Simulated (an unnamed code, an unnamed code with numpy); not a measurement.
# BAs: band edges against volume, part 2 of 2

How do the gap and the masses of BAs follow its volume? The cell was relaxed beforehand at this level; its volume lies 0.3 % over that of the starting entry.

unnamed code; DFT r2SCAN, spin-orbit coupling, plane waves, PAW; PAW set soft_1.

So far, gap (eV): step 4 (band edges, V/V0 = 1) 1.31; step 10 (cell volume -4.0 %) 1.26; step 12 (cell volume +4.0 %) 1.34; step 14 (cell volume -6.0 %) 1.24; step 16 (cell volume +6.0 %) 1.36.

## (18) Band edges, V/V0 = 0.91

Input file input.yaml:

```yaml
crystal:
  lattice:
    - [0.0, 2.3172108474, 2.3172108474]
    - [2.3172108474, 0.0, 2.3172108474]
    - [2.3172108474, 2.3172108474, 0.0]
  atoms:
    - { symbol: B, position: [0.0, 0.0, 0.0] }
    - { symbol: As, position: [0.75, 0.75, 0.75] }
kpoints:
  mp_grid: { grid: [8, 8, 8] }
hamiltonian:
  xc: r2scan
  pseudopotentials: { kind: paw_fr, paw: { folder: soft_1 } }
scf:
  occupations: { method: gaussian, width: 0.01 }
  n_extra_bands: 16
output:
  eigenvalues: true
  eigenstates:
    kpoints:
      - [0.0, 0.401430052, 0.401430052]
      - [0.0, 0.404380416, 0.404380416]
      - [0.002950364, 0.401430052, 0.404380416]
      - [0.002950364, 0.404380416, 0.401430052]
      - [0.002086223, 0.403516275, 0.405602497]
      - [-0.002086223, 0.403516275, 0.401430052]
      - [0.002086223, 0.405602497, 0.403516275]
      - [-0.002086223, 0.401430052, 0.403516275]
      [... 98 more points cut here ...]
magnetization:
  noncollinear: true
  spin_orbit: true
checkpoint:
  read: start.run
  write: ck
  compress: false
  write_wavefunctions: false
  write_every: 100000
```

On the command line:

```
> dft run input.yaml --threads 4 --pin off --max-ram 9216MiB --backend cpu --events-out ev --progress --plain --runs-dir out
```

Elapsed: 23 s, on 4 threads of Intel Xeon at 2.50GHz (Skylake/Cascade Lake), shared host; peak memory 0.51 GiB.

Principal masses from central differences at 0.008 and 0.03 1/Å; none where several bands meet, where no mass tensor could be fitted or where the gap at the point is too small for a parabola. Band extrema:

```csv
band,point,k1,k2,k3,valleys in the zone,degeneracy,E - E_VBM (eV),direct gap there (eV),m1 (m_e),m2 (m_e),m3 (m_e),DOS mass of one valley (m_e),conductivity mass (m_e),non-parabolicity (1/eV)
conduction,Γ-X 0.80,0,0.4014,0.4014,6,2,1.207,5.679,0.205,0.205,1.08,0.357,0.281,-
valence,Γ,0,0,0,1,4,0,3.337,-,-,-,-,-,-
```

The gap is 1.207 eV, -100 meV against the first member of the series.

## (19) Cell, V/V0 = 0.88

The cell differs from the one that the last finished run ended in (a 3.277 → 3.241 Å, b 3.277 → 3.241 Å, c 3.277 → 3.241 Å).

input.yaml, the sections that differ from step 18:

```yaml
crystal:
  lattice:
    - [0.0, 2.2914619289, 2.2914619289]
    - [2.2914619289, 0.0, 2.2914619289]
    - [2.2914619289, 2.2914619289, 0.0]
  atoms:
    - { symbol: B, position: [0.0, 0.0, 0.0] }
    - { symbol: As, position: [0.75, 0.75, 0.75] }
scf:
  occupations: { method: gaussian, width: 0.02 }
output:
  forces: true
  stress: true
  eigenvalues: true
# kpoints, hamiltonian, magnetization: as in step 18
# checkpoint: removed
```

Wall time 14 s (4 threads); peak memory 0.49 GiB.

The pressure is 23.34 GPa.

The run ends at a pressure of 23.34 GPa.

## (20) Band edges, V/V0 = 0.88

input.yaml, the sections that differ from step 19:

```yaml
scf:
  occupations: { method: gaussian, width: 0.01 }
  n_extra_bands: 16
output:
  eigenvalues: true
  eigenstates:
    kpoints:
      - [0.0, 0.40339486, 0.40339486]
      - [0.0, 0.40631244, 0.40631244]
      - [0.00291758, 0.40339486, 0.40631244]
      - [0.00291758, 0.40631244, 0.40339486]
      - [0.002063041, 0.4054579, 0.407520941]
      - [-0.002063041, 0.4054579, 0.40339486]
      - [0.002063041, 0.407520941, 0.4054579]
      - [-0.002063041, 0.40339486, 0.4054579]
      [... 98 more points cut here ...]
checkpoint:
  read: start.run
  write: ck
  compress: false
  write_wavefunctions: false
  write_every: 100000
# crystal, kpoints, hamiltonian, magnetization: as in step 19
```

Wall time 21 s (4 threads); peak memory 0.5 GiB.

Principal masses from central differences at 0.008 and 0.03 1/Å; none where several bands meet, where no mass tensor could be fitted or where the gap at the point is too small for a parabola. Band extrema:

```csv
band,point,k1,k2,k3,valleys in the zone,degeneracy,E - E_VBM (eV),direct gap there (eV),m1 (m_e),m2 (m_e),m3 (m_e),DOS mass of one valley (m_e),conductivity mass (m_e),non-parabolicity (1/eV)
conduction,Γ-X 0.81,0,0.4034,0.4034,6,2,1.169,5.801,0.204,0.204,1.09,0.357,0.28,-
valence,Γ,0,0,0,1,4,0,3.377,-,-,-,-,-,-
```

The gap is 1.169 eV, -137 meV against the first member of the series.

## (21) The series

This step: DFT r2SCAN, spin-orbit coupling, plane waves, PAW; PAW set soft_1 (unnamed code with numpy post-processing).

Volume imposed; symmetry fixes shape and sites; hole masses are thermal values and scatter by a few per cent. Series, by row:

```csv
V/V0,strain of the first free axis,strain of the second free axis,pressure (GPa),volume (Å³/atom),gap (eV),VBM,CBM,electron conductivity mass (m_e),hole conductivity mass (m_e),next valence level below the top (eV)
0.88,-,-,23.34,12.03,1.169,Γ,Γ-X 0.81,0.28,0.286,0.2027
0.91,-,-,16.11,12.44,1.207,Γ,Γ-X 0.80,0.281,0.284,0.206
0.94,-,-,9.91,12.85,1.242,Γ,Γ-X 0.80,0.282,0.283,0.2089
0.96,-,-,6.26,13.13,1.264,Γ,Γ-X 0.80,0.284,0.283,0.2106
0.98,-,-,2.97,13.4,1.286,Γ,Γ-X 0.80,0.284,0.287,0.2122
1,-,-,0,13.67,1.306,Γ,Γ-X 0.79,0.285,0.29,0.2136
1.02,-,-,-2.68,13.95,1.326,Γ,Γ-X 0.79,0.286,0.292,0.2149
1.04,-,-,-5.11,14.22,1.345,Γ,Γ-X 0.79,0.288,0.297,0.2161
1.06,-,-,-7.3,14.49,1.363,Γ,Γ-X 0.79,0.289,0.3,0.2172
```

## (22) Results

```yaml
v_v0_0p88: gap 1.169 eV, electron conductivity mass 0.28 mₑ, pressure 23.3 GPa
v_v0_0p91: gap 1.207 eV, electron conductivity mass 0.281 mₑ, pressure 16.1 GPa
v_v0_0p94: gap 1.242 eV, electron conductivity mass 0.282 mₑ, pressure 9.9 GPa
v_v0_0p96: gap 1.264 eV, electron conductivity mass 0.284 mₑ, pressure 6.3 GPa
v_v0_0p98: gap 1.286 eV, electron conductivity mass 0.284 mₑ, pressure 3.0 GPa
v_v0_1: gap 1.306 eV, electron conductivity mass 0.285 mₑ, pressure 0.0 GPa
v_v0_1p02: gap 1.326 eV, electron conductivity mass 0.286 mₑ, pressure -2.7 GPa
v_v0_1p04: gap 1.345 eV, electron conductivity mass 0.288 mₑ, pressure -5.1 GPa
v_v0_1p06: gap 1.363 eV, electron conductivity mass 0.289 mₑ, pressure -7.3 GPa
```

In words: A parabola through the 5 volumes nearest rest with the conduction minimum at Γ–X gives dE_g/dlnV = 1.00 eV at V/V0 = 1, and the pressures give a bulk modulus of 141 GPa there, so the gap moves by -7 meV/GPa. The structure type is kept, and no dislocations or phase changes relieve the strain. Masses in the series are curvatures where the edge is a single band and thermal averages where it is degenerate or crowded, so they are not all alike in kind. Semilocal functionals usually give gaps that are too small, and light masses that are too light along with them. The PAW files were made for PBE, whichever functional acts on the valence electrons.

[Launcher and loader lines and one remark on files are left out of these logs.]

[Logs are printed without paths, hosts, clocks, repeated set-up lines and the standing remarks that a program may print on its own settings, such as how far it seeks lower states.]

[Hosts, paths, dates, database ids (printed as entryN), source tags and the programs' standing remarks are cut or masked in the printed files.]
